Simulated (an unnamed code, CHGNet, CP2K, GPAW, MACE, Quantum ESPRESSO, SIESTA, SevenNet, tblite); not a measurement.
# CP2K on MgAl2C2 (P-3m1) (90 atoms): settings against a plane-wave reference

Wanted: CP2K inputs and outputs for MgAl2C2 (P-3m1) (90 atoms), checked against a plane-wave reference.

Program: CP2K 2026.2. Level of theory: the method is named at each step. Results are calculated unless marked as measured.

### 1. The starting structure

The cell holds 90 atoms: 18 Mg, 36 Al and 36 C. Its edges and angles: a = 10.131 Å, b = 10.131 Å, c = 11.634 Å, α = 90.0°, β = 90.0°, γ = 120.0°. It derives from MgAl2C2 (P-3m1), repeated 3×3×2. MgAl2C2, space group P-3m1, structure from the Crystallography Open Database, 3 x 3 x 2 conventional cells; every coordinate displaced by a Gaussian of 0.01 Å. Then every atom was moved at random, 0.05 Å r.m.s. a Cartesian component.

The yardstick, on the same geometry:

```
method                                           : Kohn-Sham DFT, PBE, SSSP efficiency 1.3.0 pseudopotentials, plane waves (Quantum ESPRESSO 7.5); sssp-pbe-1.3.0-efficiency, cutoffs 45/360 Ry, Γ point
r.m.s. force component                           : 1.396 eV/Å
longest force                                    : 4.979 eV/Å
pressure                                         : 3.656 GPa
gap (highest filled to lowest empty level) : 1.814 eV
time                                             : 3.9 min on 2 MPI ranks of Arm Neoverse V2, shared host
CPU time                                         : 7.8 min
```

### 2. PBE, DZVP-UZH, 1200/50 Ry, diagonalisation

Method: Kohn-Sham DFT, PBE, GTH-PBE pseudopotentials, Gaussian and plane waves, DZVP-MOLOPT (UZH set), diagonalisation.

input.inp reads:

```
&GLOBAL
  PROJECT cell
  RUN_TYPE ENERGY_FORCE
  PRINT_LEVEL LOW
&END GLOBAL
&FORCE_EVAL
  METHOD QS
  STRESS_TENSOR ANALYTICAL
  &DFT
    BASIS_SET_FILE_NAME BASIS_MOLOPT_UZH
    POTENTIAL_FILE_NAME POTENTIAL_UZH
    &MGRID
      CUTOFF 1200
      REL_CUTOFF 50
      NGRIDS 5
    &END MGRID
    &QS
      EPS_DEFAULT 1.0E-12
    &END QS
    &SCF
      SCF_GUESS ATOMIC
      EPS_SCF 1.0E-06
      MAX_SCF 200
      ADDED_MOS 44
      &DIAGONALIZATION
        ALGORITHM STANDARD
      &END DIAGONALIZATION
      &SMEAR ON
        METHOD FERMI_DIRAC
        ELECTRONIC_TEMPERATURE [K] 580
      &END SMEAR
      &MIXING
        METHOD BROYDEN_MIXING
        ALPHA 0.15
        NBROYDEN 8
      &END MIXING
      &PRINT
        &RESTART OFF
        &END RESTART
      &END PRINT
    &END SCF
    &XC
      &XC_FUNCTIONAL PBE
      &END XC_FUNCTIONAL
    &END XC
    &PRINT
      &MULLIKEN ON
      &END MULLIKEN
      &HIRSHFELD ON
        SHAPE_FUNCTION DENSITY
      &END HIRSHFELD
      &MO ON
        EIGENVALUES T
        OCCUPATION_NUMBERS T
        MO_INDEX_RANGE 205 228
        &EACH
          QS_SCF 0
        &END EACH
        ADD_LAST NUMERIC
      &END MO
    &END PRINT
  &END DFT
  &SUBSYS
    &CELL
      A 10.13100 0.00000 0.00000
      B -5.06550 8.77370 0.00000
      C 0.00000 0.00000 11.63400
    &END CELL
    &COORD
      Mg -5.02766 8.73115 0.01384
      Al 0.05896 1.92513 2.14799
      Al 1.75352 1.01994 3.69368
      C -0.00957 1.89766 4.36054
      C 1.61144 1.02266 1.47833
      Mg 10.06540 0.05273 5.76779
      Al -0.05886 1.97584 7.98372
      Al 1.65844 1.00459 9.41796
      C 0.00426 1.93267 10.19697
      C 1.72723 0.86842 7.37526
      Mg 8.44819 2.91313 11.59526
      Al -1.65662 4.84256 2.06294
      Al -0.01459 3.84499 3.62062
      C -1.60637 4.83168 4.32494
      C -0.02811 3.85385 1.54907
      Mg -1.62066 2.93200 5.86621
      Al -1.60546 4.88116 7.99500
      Al 0.03070 3.75795 9.42447
      C -1.69289 4.95275 9.97569
      C -0.02011 3.88052 7.33652
      Mg -3.36228 5.91751 0.06608
      Al -3.43578 7.89466 2.25141
      Al -1.68630 6.81857 3.57920
      C -3.34247 7.81640 4.33297
      C -1.68858 6.94131 1.51998
      Mg -3.32059 5.82547 5.74941
      Al -3.33923 7.76692 8.04107
      Al -1.76821 6.83866 9.42645
      C -3.39601 7.80315 10.21267
      C -1.61336 6.78295 7.44529
      Mg 3.36273 0.00851 11.61399
      Al 3.33062 1.88907 2.16532
      Al 5.13753 0.92299 3.64109
      C 3.35898 1.96171 4.30563
      C 5.05973 0.96441 1.62504
      Mg 3.30058 0.10020 5.85981
      Al 3.35665 1.90907 7.97325
      Al 5.12725 0.98046 9.40167
      C 3.27864 1.97242 10.05783
      C 5.05284 1.00529 7.38270
      Mg 1.66326 2.88260 11.61329
      Al 1.62648 4.90090 2.08260
      Al 3.33705 3.86955 3.65436
      C 1.68620 4.91468 4.30458
      C 3.40711 3.93527 1.60247
      Mg 1.66802 2.94191 5.79920
      Al 1.71903 4.92380 7.95068
      Al 3.31547 3.89851 9.46310
      C 1.73443 4.79606 10.16951
      C 3.36461 3.92816 7.36013
      Mg -0.03090 5.85750 11.52441
      Al 0.06271 7.76630 2.11436
      Al 1.78108 6.78549 3.57350
      C 0.07730 7.85632 4.33227
      C 1.65444 6.80427 1.50032
      Mg 0.06854 5.81670 5.72625
[... 30 atom lines left out ...]
      Al 3.37621 7.82711 8.03607
      Al 5.05233 6.85437 9.47252
      C 3.44667 7.85457 10.00466
      C 5.10192 6.85533 7.34745
    &END COORD
    &KIND Mg
      BASIS_SET DZVP-MOLOPT-PBE-GTH-q10
      POTENTIAL GTH-PBE-q10
    &END KIND
    &KIND Al
      BASIS_SET DZVP-MOLOPT-PBE-GTH-q3
      POTENTIAL GTH-PBE-q3
    &END KIND
    &KIND C
      BASIS_SET DZVP-MOLOPT-PBE-GTH-q4
      POTENTIAL GTH-PBE-q4
    &END KIND
  &END SUBSYS
  &PRINT
    &FORCES ON
    &END FORCES
    &STRESS_TENSOR ON
    &END STRESS_TENSOR
  &END PRINT
&END FORCE_EVAL
```

Launch:

```bash
$ OMP_NUM_THREADS=2 cp2k.psmp -i input.inp > output.txt
```

Numbers of over 12 decimals in the logs are rounded to 6 here.

Output:

```text
CP2K| version string:                                       CP2K version 2026.2
 CP2K| Input file name                                                 input.inp
 GLOBAL| Basis set file name                                    BASIS_MOLOPT_UZH
 GLOBAL| Potential file name                                       POTENTIAL_UZH
 GLOBAL| Run type                                                   ENERGY_FORCE
 GLOBAL| Total number of message passing processes                             1
 GLOBAL| Number of threads for this process                                    2
 TOTAL NUMBERS AND MAXIMUM NUMBERS
  Total number of            - Atomic kinds:                                   3
                             - Atoms:                                         90
                             - Shell sets:                                    90
                             - Shells:                                       450
                             - Primitive Cartesian functions:                450
                             - Cartesian basis functions:                   1170
                             - Spherical basis functions:                   1098
  Maximum angular momentum of- Orbital basis functions:                        2
                             - Local part of the GTH pseudopotential:          2
                             - Non-local part of the GTH pseudopotential:      2
 SCF PARAMETERS         Density guess:                                    ATOMIC
                        max_scf:                                             200
                        eps_scf:                                        1.00E-06
                        added MOs                                        44    0
                        Mixing method:                            BROYDEN_MIXING
                                                charge density mixing in g-space
                        Smear method:                                FERMI_DIRAC
                        Electronic temperature [K]:                        580.0
                        Electronic temperature [a.u.]:                  1.84E-03
                        Accuracy threshold:                             1.00E-10
 Extrapolation method: initial_guess
 Number of electrons:                                                        432
 Number of occupied orbitals:                                                216
 Number of molecular orbitals:                                               260
 Number of orbital functions:                                               1098
 Number of independent orbital functions:                                   1098
 SCF WAVEFUNCTION OPTIMIZATION
  Step     Update method       Convergence         Total energy    Change
     1 NoMix/Diag. 0.15E+00     1.79504791     -1431.5146720300 -1.43E+03
     2 Broy./Diag. 0.15E+00     0.09923405     -1393.1345091966  3.84E+01
     3 Broy./Diag. 0.15E+00     0.18227562     -1408.1940793464 -1.51E+01
     4 Broy./Diag. 0.15E+00     0.02858192     -1421.1581525493 -1.30E+01
[...]
16 Broy./Diag. 0.15E+00     0.00000132     -1418.6614073934 -7.06E-05
    17 Broy./Diag. 0.15E+00     0.00000073     -1418.6614211496 -1.38E-05
  *** SCF run converged in    17 steps ***
  Electronic density on regular grids:       -431.9999999996        0.0000000004
  Core density on regular grids:              431.9999999995       -0.0000000005
  Total charge density on r-space grids:       -0.0000000001
  Total charge density g-space grids:          -0.0000000001
  Overlap energy of the core charge distribution:               5.46031e-09
  Self energy of the core charge distribution:              -3318.257851
  Core Hamiltonian energy:                                    973.968947
  Hartree energy:                                            1175.349447
  Exchange-correlation energy:                               -249.721964
  Electronic entropic energy:                                  -4.7193e-09
  Fermi energy:                                                 0.313054
  Total energy:                                             -1418.661421
  Total energy (extrapolated to T->0):                      -1418.661421
 MO| EIGENVALUES AND OCCUPATION NUMBERS
 MO|
 MO|  Index      Eigenvalue [a.u.]        Eigenvalue [eV]             Occupation
 MO|    205               0.250798               6.824554               2.000000
 MO|    206               0.255101               6.941639               2.000000
 MO|    207               0.255520               6.953062               2.000000
[...]
MO|    227               0.380505              10.354079               0.000000
 MO|    228               0.381620              10.384420               0.000000
 MO| Sum:                                                             432.000000
 MO| E(Fermi):            0.313054 a.u.          8.518624 eV
 !-----------------------------------------------------------------------------!
                     Mulliken Population Analysis
 #  Atom  Element  Kind  Atomic population                           Net charge
       1     Mg       1          9.123017                              0.876983
       2     Al       2          2.731108                              0.268892
       3     Al       2          2.789563                              0.210437
[...]
89     C        3          4.698459                             -0.698459
      90     C        3          4.685451                             -0.685451
 # Total charge                            432.000000                  0.000000
 !-----------------------------------------------------------------------------!
 !-----------------------------------------------------------------------------!
                           Hirshfeld Charges
  #Atom  Element  Kind  Ref Charge     Population                    Net charge
      1       Mg     1      10.000          9.615                         0.385
      2       Al     2       3.000          2.808                         0.192
      3       Al     2       3.000          2.825                         0.175
[...]
89       C      3       4.000          4.387                        -0.387
     90       C      3       4.000          4.381                        -0.381
  Total Charge                                                           -0.000
 !-----------------------------------------------------------------------------!
 ENERGY| Total FORCE_EVAL ( QS ) energy [hartree]          -1418.661442
 FORCES| Atomic forces [hartree/bohr]
 FORCES|   Atom     x               y               z               |f|
 FORCES|      1 -1.42060749E-02  3.68185000E-03 -2.14126821E-02   2.59590358E-02
 FORCES|      2 -3.23328078E-02 -7.96720817E-03 -3.75778744E-02   5.02093967E-02
 FORCES|      3 -2.39642122E-02 -4.45781744E-03  6.09321915E-02   6.56268814E-02
[...]
FORCES|     89 -2.55006735E-02 -3.50403276E-03 -1.10287317E-02   2.80034912E-02
 FORCES|     90 -9.42421280E-03 -4.02359398E-03  3.65825731E-02   3.79906535E-02
 FORCES| Sum    -1.29727360E-02 -1.26358941E-02 -2.12468202E-02
 FORCES| Total atomic force                                       2.79174689E-02
 STRESS| Analytical stress tensor [bar]
 STRESS|                        x                   y                   z
 STRESS|      x        5.14093291327E+04  -1.11691815727E+03  -2.90057396248E+03
 STRESS|      y       -1.11691815727E+03   5.56329239066E+04   2.58346275834E+03
 STRESS|      z       -2.90057396248E+03   2.58346275834E+03   5.71188089635E+03
 STRESS| 1/3 Trace                                             3.75847113119E+04
```

Banners, paths, timers and routine set-up lines are dropped from the logs unmarked, and long logs keep their key lines alone; longer cuts are marked.

Against the reference:

- r.m.s. force component: 1.414 eV/Å
- r.m.s. difference of force components: 203.1 meV/Å
- longest difference of force vectors: 999.2 meV/Å
- force difference over r.m.s. force: 14.56 %
- slope of forces against the reference's: 1.002
- correlation of force components: 0.9896
- gap (highest filled to lowest empty level): 1.773 eV
- gap difference: -0.0415 eV
- pressure: 3.759 GPa
- pressure difference: 0.1028 GPa

Length of the force difference by element (eV/Å):

| element | atoms | mean | most |
| --- | --- | --- | --- |
| Al | 36 | 0.081 | 0.14 |
| C | 36 | 0.30 | 0.33 |
| Mg | 18 | 0.61 | 1.00 |

Levels nearest the highest filled one (eV from it): -0.80, -0.68, -0.67, -0.64, -0.54, -0.50, -0.49, -0.46, -0.15, -0.13, 0.00, 0.00, 1.77, 1.82, 2.30, 2.40, 2.49, 2.52, 2.58, 2.61, 2.65, 2.71, 2.73, 2.76.

Local excerpt of 9 atoms (numbers count through the whole input) about C59, picked at random; x, y, z are measured from there.

| atom | x | y | z | distance (Å) | bonds | Hirshfeld charge (e) | Fx | Fy | Fz (eV/Å) |
| --- | --- | --- | --- | --- | --- | --- | --- | --- | --- |
| C59 | 0.00 | 0.00 | 0.00 | 0.00 | 7 | -0.39 | -0.36 | 1.24 | -0.81 |
| Al58 | 1.62 | -0.87 | -0.65 | 1.95 | 4 | 0.20 | 1.02 | -1.12 | 3.14 |
| Al57 | -0.01 | 0.12 | -2.04 | 2.05 | 4 | 0.19 | -1.09 | -1.49 | -3.35 |
| Al28 | -1.80 | -0.90 | -0.62 | 2.11 | 4 | 0.18 | 1.60 | -0.35 | 3.30 |
| Al38 | 0.03 | 2.01 | -0.64 | 2.11 | 4 | 0.20 | -1.12 | 0.31 | 3.69 |
| Mg51 | -0.06 | -1.88 | 1.48 | 2.40 | 6 | 0.39 | -0.30 | -0.24 | 0.52 |
| Mg61 | 1.61 | 1.00 | 1.60 | 2.48 | 6 | 0.39 | 0.63 | 0.16 | -0.88 |
| Mg31 | -1.73 | 1.04 | 1.57 | 2.56 | 6 | 0.39 | 0.25 | -0.28 | 0.27 |
| C30 | -1.64 | -0.96 | -2.60 | 3.22 | 7 | -0.39 | -0.65 | 1.00 | 0.39 |

Forces lie 15 % from the reference's.

The forces add up to 1.4 eV/Å instead of zero, usually a sign of too coarse a grid.

[end of part 1 of 2]

[Also dropped from logs without a mark: logging warnings of Python, and SIESTA's first energy breakdown and zero terms.]

[Logs are printed without paths, hosts, clocks, repeated set-up lines and the standing remarks that a program may print on its own settings, such as how far it seeks lower states.]

[Hosts, paths, dates, database ids (printed as entryN), source tags and the programs' standing remarks are cut or masked in the printed files.]
